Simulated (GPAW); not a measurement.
# ZnBr2 (R-3m): changed settings of a GW run in GPAW

Aim: change inputs of a GW run on ZnBr2 (R-3m) and see what moves.

Program: GPAW 26.7.0. Level of theory: LDA and many-body steps on it, plane waves. Results are calculated unless marked as measured.

This is a report of a sequence of runs, with most program output left out.

## Step 1: The starting structure

Symmetry: R-3m, No. 166, trigonal system. The conventional cell has a = 3.809 Å, b = 3.809 Å, c = 22.056 Å, α = 90.00°, β = 90.00°, γ = 120.00°. Nearest to Zn lie 6 Br at 2.65 Å. Br has 3 Zn at 2.65 Å nearest. Farther neighbours and most contacts between anions are not listed.

As a file:

```cif
data_structure
_symmetry_space_group_name_H-M 'P 1'
_symmetry_Int_Tables_number 1
_cell_length_a 7.6738
_cell_length_b 7.6738
_cell_length_c 7.6738
_cell_angle_alpha 28.737
_cell_angle_beta 28.737
_cell_angle_gamma 28.737
_cell_volume 92.36
loop_
_atom_site_label
_atom_site_type_symbol
_atom_site_fract_x
_atom_site_fract_y
_atom_site_fract_z
_atom_site_occupancy
Zn1 Zn 0.00000 0.00000 0.00000 1
Br2 Br 0.26632 0.26632 0.26632 1
Br3 Br 0.73368 0.73368 0.73368 1
```

The cell and positions are those that the Materials Project relaxed with its own functionals (PBE, PBE+U or r2SCAN), kept fixed.

## Step 2: Base

This step: GPAW 26.7.0; G0W0 on LDA, plane waves, PAW.

G0W0 replaces the xc potential by the self-energy, built once from these orbitals. Only a window of levels is corrected, while the sums run over the empty bands that the input names.

The input, run.py:

```python
import json
import numpy as np
from gpaw.mpi import world
from gpaw.response.g0w0 import G0W0

gw = G0W0('full.gpw',
    filename='gw',
    kpts=[0, 12],
    bands=(11, 15),
    ecut=30,
    nbands=34,
    integrate_gamma='WS',
    ppa=True)
gw.calculate()
res = {mode: {k: v for k, v in r.items() if k != 'sigma_eskwn'}
       for mode, r in gw.all_results.items()}

if world.rank == 0:
    with open('result.json', 'w') as f:
        json.dump(res, f, default=lambda x: x.tolist())
```

The run is started by

```bash
mpirun -n 4 gpaw python run.py
```

Run time: 77 s. Hardware: 4 MPI ranks of Arm Neoverse V2, shared host; peak memory 2.8 GiB; 5.1 min of CPU time.

This step gave:

| Item | Value |
| --- | --- |
| G0W0 gap on the points computed | 5.271 eV |
| least direct G0W0 gap on the computed points | 5.284 eV |
| Z at the valence top | 0.8100 |
| Z at the conduction bottom | 0.8421 |
| starting gap on the mesh | 3.020 eV |
| k of the valence top | 0.5, 0.5, 0.5 |
| k of the conduction bottom | 0, 0, 0 |

The gap on the mesh goes from 3.02 eV to 5.27 eV, a correction of +2.25 eV.

## Step 3: Low response cutoff

run.py, as its differences from that of step 2:

```diff
@@ -9,4 +9,4 @@
     bands=(11, 15),
-    ecut=30,
-    nbands=34,
+    ecut=20,
+    nbands=53,
     integrate_gamma='WS',
```

The run is started by

```bash
mpirun -n 4 gpaw python run.py
```

Wall time 2.1 min (4 MPI ranks); peak memory 2.8 GiB.

Numbers from this step:

* G0W0 gap on the points computed: 5.219 eV
* least direct G0W0 gap on the computed points: 5.230 eV
* Z at the valence top: 0.8179
* Z at the conduction bottom: 0.8426
* starting gap on the mesh: 3.020 eV
* k of the valence top: 0.5, 0.5, 0.5
* k of the conduction bottom: 0, 0, 0

## Step 4: Unknown kernel

This step: G0W0 with a vertex from the B3LYP kernel on LDA, plane waves, PAW.

run.py, as its differences from that of step 3:

```diff
@@ -9,6 +9,7 @@
     bands=(11, 15),
-    ecut=20,
+    ecut=40,
     nbands=53,
     integrate_gamma='WS',
-    ppa=True)
+    ppa=True,
+    xc='B3LYP')
 gw.calculate()
```

The run is started by

```bash
mpirun -n 4 gpaw python run.py
```

The job ended after 12 s (4 MPI ranks; peak memory 0.75 GiB).

The run stopped with an error after 12 s.

The program's words: AttributeError: 'XCFlags' object has no attribute 'xc'

The fault put into this input: unknown kernel.

## Step 5: Side by side

Times are wall times on 4 MPI ranks of Arm Neoverse V2, shared host, good to a factor of about two.

```csv
run,mesh,bands,screening cutoff (eV),DFT gap (eV),gap on the mesh (eV),direct (eV),time
base,4×4×4,34,30,3.020,5.271,5.284,77 s
low response cutoff,4×4×4,53,20,3.020,5.219,5.230,2.1 min
```

## Step 6: Results

```
base                : 5.271 eV
low response cutoff : 5.219 eV
known limits        : not at the basis limit; no spin-orbit coupling
```

What this shows: Low response cutoff: −0.053 eV against base (keys changed: ecut_chi and nbands; the shift is their joint effect). Bands and cutoff are finite, so the gap is not at the basis limit. The miss can reach some tenths of an eV and take either sign; the mesh is an error of its own. These stock PAW sets were not made for GW; the filled d or f shell of Br lies in the frozen core, which bears on start and correction. In the G0W0 runs levels were corrected at 2 k points alone, so a gap called «on the mesh» is the least over those, and an edge elsewhere would be missed. The many-body steps are scalar-relativistic: spin-orbit coupling is not in them.

[Paths, hosts, dates, memory and timing lines, banners, echoed tables and standing remarks are left out of the program output.]

[Logs are printed without paths, hosts, clocks, repeated set-up lines and the standing remarks that a program may print on its own settings, such as how far it seeks lower states.]

[Runs of the session that timed out or met a known fault of the program may be left out.]

[Hosts, paths, dates, database ids (printed as entryN), source tags and the programs' standing remarks are cut or masked in the printed files.]
